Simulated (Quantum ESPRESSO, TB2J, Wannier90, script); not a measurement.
# CoPd: a test of exchange couplings that could not be completed, part 2 of 2

Aim: exchange couplings of CoPd from a Wannier model, and a test of them on the energies of other orders.

Quantum ESPRESSO, Wannier90 and TB2J; PBE, plane waves, collinear spins.

So far. Step 2 (Collinear state): The run ends ferromagnetic, in the typed pattern. Step 5 (A variant): The subspace is picked from the outer window, which must hold at least as many states as functions at every k-point. Its top has to go up.

In doubt: a PseudoDojo file used here is known to give poor structures and forces, which bears on pressures, cells, forces and phonons.

**8. Couplings by TB2J**

The run is started by

```bash
> OMP_NUM_THREADS=1 wann2J.py --posfile POSCAR --efermi 18.7595 --kmesh 11 11 11 --elements Co --prefix_up w_up --prefix_down w_dn --emin -9.3 --nz 60 --rcut 8 --np 1 --output_path TB2J_results > tb2j.out
```

Numbers of over 12 decimals in the logs are rounded to 6 here.

Log:

```text
TB2J version 0.9.22
Copyright (C) 2018-2026  TB2J group.
This software is distributed with the 2-Clause BSD License, without any warranty. For more details, see the LICENSE file delivered with this software.
Reading atomic structure from file ./POSCAR.
Reading Wannier90 hamiltonian: spin up.
Reading Wannier90 hamiltonian: spin down.
Starting to calculate exchange.
Using CPU for calculation.
starting to prepare eigenvalues and eigenvectors for 1331 k-points...
Finished preparing eigenvalues and eigenvectors.
starting to prepare eigenvalues and eigenvectors for 1331 k-points...
Finished preparing eigenvalues and eigenvectors.
A gap is found at -8.658079, set emin to it.
Green's function Calculation started.
All calculation finished. The results are in TB2J_results directory.
```

The first shells as TB2J gives them (meV; mean, least and largest), not tested:

| pair | distance (Å) | pairs | mean | least | largest |
| --- | --- | --- | --- | --- | --- |
| Co-Co | 2.692 | 6 | 13.5 | 13.5 | 13.5 |
| Co-Co | 4.567 | 6 | 2.60 | 2.59 | 2.60 |
| Co-Co | 4.662 | 6 | 1.16 | 1.16 | 1.16 |
| Co-Co | 5.301 | 6 | -0.994 | -0.997 | -0.988 |
| Co-Co | 5.384 | 6 | 0.621 | 0.62 | 0.623 |

**9. Order ferro +**

Contents of order.in:

```
&control
  calculation = 'scf', prefix = 'w', outdir = './tmp', pseudo_dir = './pseudo'
/
&system
  ibrav = 0, nat = 2, ntyp = 2
  ecutwfc = 82
  occupations = 'smearing', smearing = 'fd', degauss = 0.003675
  nspin = 2
  starting_magnetization(1) = 0.176
/
&electrons
  conv_thr = 1e-07, mixing_beta = 0.25, mixing_mode = 'local-TF', electron_maxstep = 100
/
CELL_PARAMETERS angstrom
 1.34593306 0.77707482 4.29391938
 -1.34593306 0.77707482 4.29391938
 0.00000000 -1.55414963 4.29391938
ATOMIC_SPECIES
 Co 1.0 Co.upf
 Pd 1.0 Pd.upf
ATOMIC_POSITIONS crystal
 Co 0.00000000 0.00000000 0.00000000
 Pd 0.50000000 0.50000000 0.50000000
K_POINTS automatic
 13 13 13 0 0 0
```

The run is started by

```bash
> OMP_NUM_THREADS=1 mpirun -n 4 pw.x -nk 4 -in order.in > order.out
```

Log:

```text
[excerpt: banner, timings and solver notes left out]
[banner, memory and clock lines left out]
     bravais-lattice index     =            0
     lattice parameter (alat)  =       8.6295  a.u.
     unit-cell volume          =     181.8394 (a.u.)^3
     number of atoms/cell      =            2
     number of atomic types    =            2
     number of electrons       =        35.00
[...]
xc contribution           =     -98.38573872 Ry
     ewald contribution        =    -393.52198677 Ry
     total magnetization       =     2.23 Bohr mag/cell
     absolute magnetization    =     2.46 Bohr mag/cell
     convergence has been achieved in  11 iterations
     XML data file, charge density, pseudopotentials, collected wavefunctions
                                        0.00s GPU  (    3916 calls)
                                        0.00s GPU  (    3916 calls)
[key lines of the parts left out:]
!    total energy              =    -577.04012288 Ry
the Fermi energy is    18.7068 ev
```

It took 2.8 min on 4 MPI ranks; 11 min of CPU time.

The run ends ferromagnetic, with a largest moment of 2.01 μB and 0.001 eV an atom from the first run.

**10. Order antiferro q=(1/2,1/2,1/2) +−**

Contents of order.in:

```
&control
  calculation = 'scf', prefix = 'w', outdir = './tmp', pseudo_dir = './pseudo'
/
&system
  ibrav = 0, nat = 4, ntyp = 3
  ecutwfc = 82
  occupations = 'smearing', smearing = 'fd', degauss = 0.003675
  nspin = 2
  starting_magnetization(1) = 0.176
  starting_magnetization(2) = -0.176
/
&electrons
  conv_thr = 1e-07, mixing_beta = 0.25, mixing_mode = 'local-TF', electron_maxstep = 100
/
CELL_PARAMETERS angstrom
 2.69186613 1.55414963 8.58783877
 0.00000000 1.55414963 8.58783877
 1.34593306 -0.77707482 8.58783877
ATOMIC_SPECIES
 Co1 1.0 Co.upf
 Co2 1.0 Co.upf
 Pd 1.0 Pd.upf
ATOMIC_POSITIONS crystal
 Co1 0.00000000 0.00000000 0.00000000
 Co2 0.50000000 0.00000000 0.00000000
 Pd 0.75000000 0.50000000 0.50000000
 Pd 0.25000000 0.50000000 0.50000000
K_POINTS automatic
 13 13 13 0 0 0
```

Log:

```text
[excerpt: banner, timings and solver notes left out]
[banner, memory and clock lines left out]
     bravais-lattice index     =            0
     lattice parameter (alat)  =      17.2590  a.u.
     unit-cell volume          =     363.6788 (a.u.)^3
     number of atoms/cell      =            4
     number of atomic types    =            3
     number of electrons       =        70.00
     number of Kohn-Sham states=           42
     kinetic-energy cutoff     =      82.0000  Ry
[...]
total energy              =   -1154.06596693 Ry
     estimated scf accuracy    <       0.00002834 Ry
     total magnetization       =     0.00 Bohr mag/cell
     absolute magnetization    =     4.18 Bohr mag/cell
     iteration # 10     ecut=    82.00 Ry     beta= 0.25
     total energy              =   -1154.06597422 Ry
     estimated scf accuracy    <       0.00001090 Ry
     total magnetization       =    -0.00 Bohr mag/cell
     absolute magnetization    =     4.19 Bohr mag/cell
     iteration # 11     ecut=    82.00 Ry     beta= 0.25
     iteration # 11     ecut=    82.00 Ry     beta= 0.25
```

It took 36 min on 4 MPI ranks.

The run was cut off at its time limit.

**11. Order antiferro q=(0,0,1/2) +−**

Changes to order.in since step 10:

```diff
@@ -15,5 +15,5 @@
 CELL_PARAMETERS angstrom
- 2.69186613 1.55414963 8.58783877
- 0.00000000 1.55414963 8.58783877
- 1.34593306 -0.77707482 8.58783877
+ 1.34593306 0.77707482 4.29391938
+ -1.34593306 0.77707482 4.29391938
+ 0.00000000 -3.10829927 8.58783877
 ATOMIC_SPECIES
@@ -24,6 +24,6 @@
  Co1 0.00000000 0.00000000 0.00000000
- Co2 0.50000000 0.00000000 0.00000000
- Pd 0.75000000 0.50000000 0.50000000
- Pd 0.25000000 0.50000000 0.50000000
+ Co2 0.00000000 0.00000000 0.50000000
+ Pd 0.50000000 0.50000000 0.25000000
+ Pd 0.50000000 0.50000000 0.75000000
 K_POINTS automatic
- 13 13 13 0 0 0
+ 13 13 7 0 0 0
```

Log:

```text
[excerpt: banner, timings and solver notes left out]
[banner, memory and clock lines left out]
     bravais-lattice index     =            0
     lattice parameter (alat)  =       8.6295  a.u.
     unit-cell volume          =     363.6788 (a.u.)^3
     number of atoms/cell      =            4
     number of atomic types    =            3
     number of electrons       =        70.00
     number of Kohn-Sham states=           42
     kinetic-energy cutoff     =      82.0000  Ry
[...]
total energy              =   -1154.04693426 Ry
     estimated scf accuracy    <       0.00001812 Ry
     total magnetization       =     0.00 Bohr mag/cell
     absolute magnetization    =     3.90 Bohr mag/cell
     iteration # 14     ecut=    82.00 Ry     beta= 0.25
     total energy              =   -1154.04693605 Ry
     estimated scf accuracy    <       0.00000141 Ry
     total magnetization       =    -0.00 Bohr mag/cell
     absolute magnetization    =     3.90 Bohr mag/cell
     iteration # 15     ecut=    82.00 Ry     beta= 0.25
     iteration # 15     ecut=    82.00 Ry     beta= 0.25
```

The job ended after 21 min (4 MPI ranks).

The run was cut off at its time limit.

**12. Results**

| Quantity | Value |
| --- | --- |
| test of the couplings | not completed |

Fewer than two orders converged with their typed signs and full moments, so there is no difference of energies to predict.

[Logs and program files are shortened in this print: banners, set-up blocks, solver, clock and traceback lines can be left out without a mark of their own.]

[Logs are printed without paths, hosts, clocks, repeated set-up lines and the standing remarks that a program may print on its own settings, such as how far it seeks lower states.]

[Hosts, paths, dates, database ids (printed as entryN), source tags and the programs' standing remarks are cut or masked in the printed files.]

[Where a cell is said to come from a database of computed structures, the database is the Materials Project.]

[Lattice constants of own cells that a recipe calls measured were typed without a cited source.]

[This study's Quantum ESPRESSO runs used version 7.5.]
